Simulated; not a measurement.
# Levels of theory for the phonons of TaC (Fm-3m), part 3 of 3

Which level is worth its cost for the vibrations of TaC (Fm-3m)?

DFT PBEsol, scalar-relativistic, plane waves, PAW; PAW set soft_1 (the session's first sound run).

So far, highest optical mode at the zone centre (no LO-TO term) (cm⁻¹): step 4 (phonons at this level, spin none, level PBEsol, PAW; PAW …) 565; step 6 (LDA, PAW; PAW set soft_1, cell volume -1.7 %) 574; step 8 (PBE, PAW; PAW set soft_1, cell volume +2.4 %) 542.

The database entry behind the starting cell differs from later determinations by our own check (0.1 to 0.3 % short, probably kX units), so it need not match the best structure at ambient conditions.

## (10) Phonons at this level, spin none, level PBE+D3(BJ), PAW; PAW set soft 1

Level of this step: DFT PBE+D3(BJ), scalar-relativistic, plane waves, PAW; PAW set soft_1.

Phonons at this level's own cell.

Contents of input.yaml:

```yaml
crystal:
  lattice:
    - [0.0, 2.2221769086, 2.2221769086]
    - [2.2221769086, 0.0, 2.2221769086]
    - [2.2221769086, 2.2221769086, 0.0]
  atoms:
    - { symbol: Ta, position: [0.0, 0.0, 0.0] }
    - { symbol: C, position: [0.5, 0.5, 0.5] }
kpoints:
  mp_grid: { grid: [16, 16, 16] }
hamiltonian:
  xc: pbe
  dispersion: d3bj
  pseudopotentials: { kind: paw, paw: { folder: soft_1 } }
scf:
  occupations: { method: methfessel_paxton, width: 0.2 }
output:
  eigenvalues: true
phonons:
  method: dfpt
```

On the command line:

```console
dft run input.yaml --threads 8 --pin off --max-ram 16384MiB --backend cpu --events-out ev --progress --plain --runs-dir out
```

Numbers of over 12 decimals in the logs are rounded to 6 here.

The log of the run:

```text
[...]
Crystal: 2 atoms, lattice volume = 21.947 Å³
Basis set: ecut = 420 eV, 411 PW (Γ), exchange–correlation on 48×48×48 points (8 copies of the dense FFT grid, shifted against one another)
Bands: 13, of which v1, the nominal top of the filled ones, is band 9 counted from 1 (8 counted from 0)
Symmetry: 48 space group operations
k-points: 349 of 4096 (irreducible under 8 space group operations, time reversal used)
[...]
ASR residual: 2.657e-5 → 0.000e0 eV/Å²; symmetrization residual: 3.679e-7 eV/Å²
  pairwise dispersion correction: d3bj (s6 = 1.0, s8 = 0.7875, a1 = 0.4289, a2_bohr = 4.4407), with the weights of each atom's references fixed at the reference crystal's, and the forces and stress that the weights' published response gives there kept as a pressure on the atom's counted neighbours (hamiltonian.dispersion)
  ASR residual per site (eV/Å²): 5.33e-6 2.66e-5
  Γ frequencies (cm⁻¹): 0.00 0.00 0.00 564.22 564.22 564.22
[...]
[key lines of the parts left out:]
SCF converged after 9 iterations
Free energy (F): -10186.294535 eV
Fermi energy:    20.054693 eV
```

Run time: 5 s. Hardware: 8 threads of AMD EPYC 7B13 (Zen 3), shared host; peak memory 0.67 GiB; 28 s of CPU time.

The highest optical mode at the zone centre (no LO-TO term) is 564.2 cm⁻¹, -0.7 cm⁻¹ against the base run, at a volume +0.3 % from the base.

## (11) Relaxation at the next level, spin spin-orbit, level PBE+SOC, PAW; PAW set soft 1

PBE is the common GGA; it tends to give cells a little large. Spin-orbit coupling is switched on, since it can soften modes where heavy elements set the states near the gap or the Fermi level. The cell is relaxed at this level first, starting from the base cell; the level goes from PBEsol, PAW; PAW set soft_1 to PBE+SOC, PAW; PAW set soft_1. More than one thing changes, so a shift can't be laid on one alone.

This step: DFT PBE, spin-orbit coupling, plane waves, PAW; PAW set soft_1.

Contents of input.yaml:

```yaml
crystal:
  lattice:
    - [0.0, 2.219761389, 2.219761389]
    - [2.219761389, 0.0, 2.219761389]
    - [2.219761389, 2.219761389, 0.0]
  atoms:
    - { symbol: Ta, position: [0.0, 0.0, 0.0] }
    - { symbol: C, position: [0.5, 0.5, 0.5] }
kpoints:
  mp_grid: { grid: [16, 16, 16] }
hamiltonian:
  xc: pbe
  pseudopotentials: { kind: paw_fr, paw: { folder: soft_1 } }
scf:
  occupations: { method: methfessel_paxton, width: 0.2 }
output:
  forces: true
  stress: true
  eigenvalues: true
magnetization:
  noncollinear: true
  spin_orbit: true
relax:
  adjacent_minimum: "off"
  f_tol: 0.001
  max_steps: 60
  cell: { stress_tol: 0.01 }
```

The log of the run:

```text
[...]
non-collinear run that drives no moment, with spin-orbit: no starting moment large enough to seed its density (crystal.atoms[].spin), no starting occupations that ask for one, no magnetisation constraint and no magnetic field, so the semilocal B_xc is pinned to zero
Crystal: 2 atoms, lattice volume = 21.875 Å³
[...]
k-point 144: bands = [... 13 lower, 14.3991, 14.9613, 14.9613, 21.2159, 21.2159, 21.2476, 21.2476, 23.6884, ... 5 higher]
--- Relaxed structure (5 steps of the walk, 5 accepted, 2 SCFs on fresh bases) ---
[...]
cell:  # Å, volume = 22.3854 Å³
    - [0, 2.236892, 2.236892]
    - [2.236892, 0, 2.236892]
    - [2.236892, 2.236892, 0]
  atoms:
    - { symbol: Ta, position: [0, 0, 0] }
    - { symbol: C, position: [0.5, 0.5, 0.5] }
[key lines of the parts left out:]
SCF converged after 5 iterations
Magnetization: |M| = 0.0000 μB,  M = (+0.0000, +0.0000, +0.0000) μB
Free energy (F): -10207.934978 eV
Fermi energy:    19.633932 eV
P = ⅓ Tr σ = -0.0001 GPa (-0.001 kbar)
```

Run time: 10 s. Hardware: 8 threads; peak memory 0.64 GiB.

Step by step:

| step | energy less that of the first step (eV) | largest force component (eV/Å) | pressure (GPa) | volume (Å³) |
| --- | --- | --- | --- | --- |
| 1 | 0.0000 | 0.0000 | 7.86 | 21.88 |
| 2 | -0.0074 | 0.0000 | -3.96 | 22.66 |
| 3 | -0.0113 | 0.0000 | -0.15 | 22.39 |
| 4 | -0.0113 | 0.0000 | 0.00 | 22.38 |
| 5* | -0.0123 | 0.0000 | 0.04 | 22.38 |
| 6 | -0.0123 | 0.0000 | 0.00 | 22.39 |
| 7* | -0.0123 | 0.0000 | 0.00 | 22.39 |

Relaxation steps marked * repeat the geometry before them on a plane-wave basis chosen anew for their cell, so energy and pressure can jump there.

The run keeps the 48 symmetry operations that it works with, so distortions that break them were not tested.

| conventional cell, symmetrised | before | after | change |
| --- | --- | --- | --- |
| a (Å) | 4.440 | 4.474 | +0.8 % |
| b (Å) | 4.440 | 4.474 | +0.8 % |
| c (Å) | 4.440 | 4.474 | +0.8 % |
| volume (Å³/atom) | 10.94 | 11.19 | +2.3 % |

The relaxed structure:

```
Ta C
1.0
     0.00000    2.23689    2.23689
     2.23689    0.00000    2.23689
     2.23689    2.23689    0.00000
Ta C
1 1
Cartesian
  0.0000 0.0000 0.0000
  2.2369 2.2369 2.2369
```

The volume is 11.19 Å³/atom, +2.3 % against the base level.

The cell grew by 2.3 % in volume.

## (12) Phonons at this level, spin spin-orbit, level PBE+SOC, PAW; PAW set soft 1

Phonons at this level's own cell.

input.yaml, the sections that differ from step 11:

```yaml
crystal:
  lattice:
    - [0.0, 2.2368918283, 2.2368918283]
    - [2.2368918283, 0.0, 2.2368918283]
    - [2.2368918283, 2.2368918283, 0.0]
  atoms:
    - { symbol: Ta, position: [0.0, 0.0, 0.0] }
    - { symbol: C, position: [0.5, 0.5, 0.5] }
output:
  eigenvalues: true
phonons:
  method: dfpt
# kpoints, hamiltonian, scf, magnetization: as in step 11
# relax: removed
```

The log of the run:

```text
[...]
Crystal: 2 atoms, lattice volume = 22.385 Å³
Basis set: ecut = 420 eV, 411 PW (Γ), exchange–correlation on 48×48×48 points (8 copies of the dense FFT grid, shifted against one another)
Bands: 26, of which v1, the nominal top of the filled ones, is band 17 counted from 1 (16 counted from 0)
Symmetry: 48 space group operations + 48 with time reversal
[...]
k-point 2: bands = [... 13 lower, 17.1338, 17.2695, 17.2695, 18.9765, 18.9765, 19.0373, 19.0373, 19.9648, ... 15 higher]
  k-point 348: bands = [... 13 lower, 14.3991, 14.9613, 14.9613, 21.2159, 21.2159, 21.2476, 21.2476, 23.6884, ... 15 higher]
[...]
ASR residual: 1.092e-5 → 0.000e0 eV/Å²; symmetrization residual: 1.585e-6 eV/Å²
  ASR residual per site (eV/Å²): 1.09e-5 5.13e-6
  Γ frequencies (cm⁻¹): 0.00 0.00 0.00 540.47 540.47 540.47
[...]
[key lines of the parts left out:]
SCF converged after 9 iterations
Magnetization: |M| = 0.0000 μB,  M = (+0.0000, +0.0000, +0.0000) μB
Free energy (F): -10207.934978 eV
Fermi energy:    19.633932 eV
```

Wall time 19 s (8 threads); peak memory 1.6 GiB.

The highest optical mode at the zone centre (no LO-TO term) is 540.5 cm⁻¹, -24.5 cm⁻¹ against the base run, at a volume +2.3 % from the base.

## (13) Side by side

Times are for 8 threads of AMD EPYC 7B13 (Zen 3), shared host. The series side by side:

| no. | level | highest optical mode at the zone centre (no LO-TO term) (cm⁻¹) | volume per atom (Å³) | time | memory (GiB) |
| --- | --- | --- | --- | --- | --- |
| 1 | PBEsol, PAW; PAW set soft_1 | 564.9 | 10.94 | 4.9 s | 0.67 |
| 2 | LDA, PAW; PAW set soft_1 | 574.3 | 10.75 | 4.8 s | 0.65 |
| 3 | PBE, PAW; PAW set soft_1 | 541.5 | 11.20 | 4.7 s | 0.68 |
| 4 | PBE+D3(BJ), PAW; PAW set soft_1 | 564.2 | 10.97 | 5 s | 0.67 |
| 5 | PBE+SOC, PAW; PAW set soft_1 | 540.5 | 11.19 | 19 s | 1.6 |

## (14) The ladder

All rungs together, with their cost.

Cost is the CPU time of the rung's last relaxation and its phonon run. Ladder, by row:

| level | volume (Å³/atom) | gap on mesh (eV) | highest optical mode at Γ (cm⁻¹) | lowest solved mode, acoustic zeros apart (cm⁻¹) | highest frequency (cm⁻¹) | zero-point energy (eV/cell) | mean ε∞ | core-minutes |
| --- | --- | --- | --- | --- | --- | --- | --- | --- |
| PBEsol, PAW; PAW set soft_1 | 10.94 | 0 | 564.9 | 564.9 | – | – | – | 0.6 |
| LDA, PAW; PAW set soft_1 | 10.75 | 0 | 574.3 | 574.3 | – | – | – | 0.7 |
| PBE, PAW; PAW set soft_1 | 11.2 | 0 | 541.5 | 541.5 | – | – | – | 0.7 |
| PBE+D3(BJ), PAW; PAW set soft_1 | 10.97 | 0 | 564.2 | 564.2 | – | – | – | 0.6 |
| PBE+SOC, PAW; PAW set soft_1 | 11.19 | 0 | 540.5 | 540.5 | – | – | – | 3.3 |

## (15) Outcome

| Property | Result |
| --- | --- |
| highest optical mode at the zone centre (no LO-TO term), PBEsol, PAW; PAW set soft_1 | 565 cm⁻¹ |
| highest optical mode at the zone centre (no LO-TO term), LDA, PAW; PAW set soft_1 | 574 cm⁻¹ |
| highest optical mode at the zone centre (no LO-TO term), PBE, PAW; PAW set soft_1 | 542 cm⁻¹ |
| highest optical mode at the zone centre (no LO-TO term), PBE+D3(BJ), PAW; PAW set soft_1 | 564 cm⁻¹ |
| highest optical mode at the zone centre (no LO-TO term), PBE+SOC, PAW; PAW set soft_1 | 540 cm⁻¹ |

In words: By the CPU time of the phonon run, the cheapest rung within 2 % of the dearest one (PBE+SOC, PAW; PAW set soft_1, 540 cm⁻¹) in this frequency is PBE, PAW; PAW set soft_1 (542 cm⁻¹). Cost alone does not say which rung is right; that takes a measurement or a higher method. Across the rungs the highest optical mode at the zone centre (no LO-TO term) spans 540 cm⁻¹ (PBE+SOC, PAW; PAW set soft_1) to 574 cm⁻¹ (LDA, PAW; PAW set soft_1), a spread of 6.0 % of the base value, while the cell spans 10.75 (LDA, PAW; PAW set soft_1) to 11.20 Å³/atom (PBE, PAW; PAW set soft_1). The phonon runs cost from 27 s (LDA, PAW; PAW set soft_1) to 2.1 min (PBE+SOC, PAW; PAW set soft_1) of CPU time. With no gap, or one that is small against the smearing, the frequencies hang on the k mesh and the smearing, most of all near Kohn anomalies. The phonon runs are without spin polarisation, although the cell has an odd electron count. The PAW files were made for PBE and serve the other functionals too. In the phonons the program treats the change of the C6 weights of the dispersion term with coordination only in part. These are harmonic frequencies at zero temperature: anharmonic shifts, linewidths and thermal expansion are left out.

[Logs are printed without paths, hosts, clocks, repeated set-up lines and the standing remarks that a program may print on its own settings, such as how far it seeks lower states.]

[Hosts, paths, dates, database ids (printed as entryN), source tags and the programs' standing remarks are cut or masked in the printed files.]
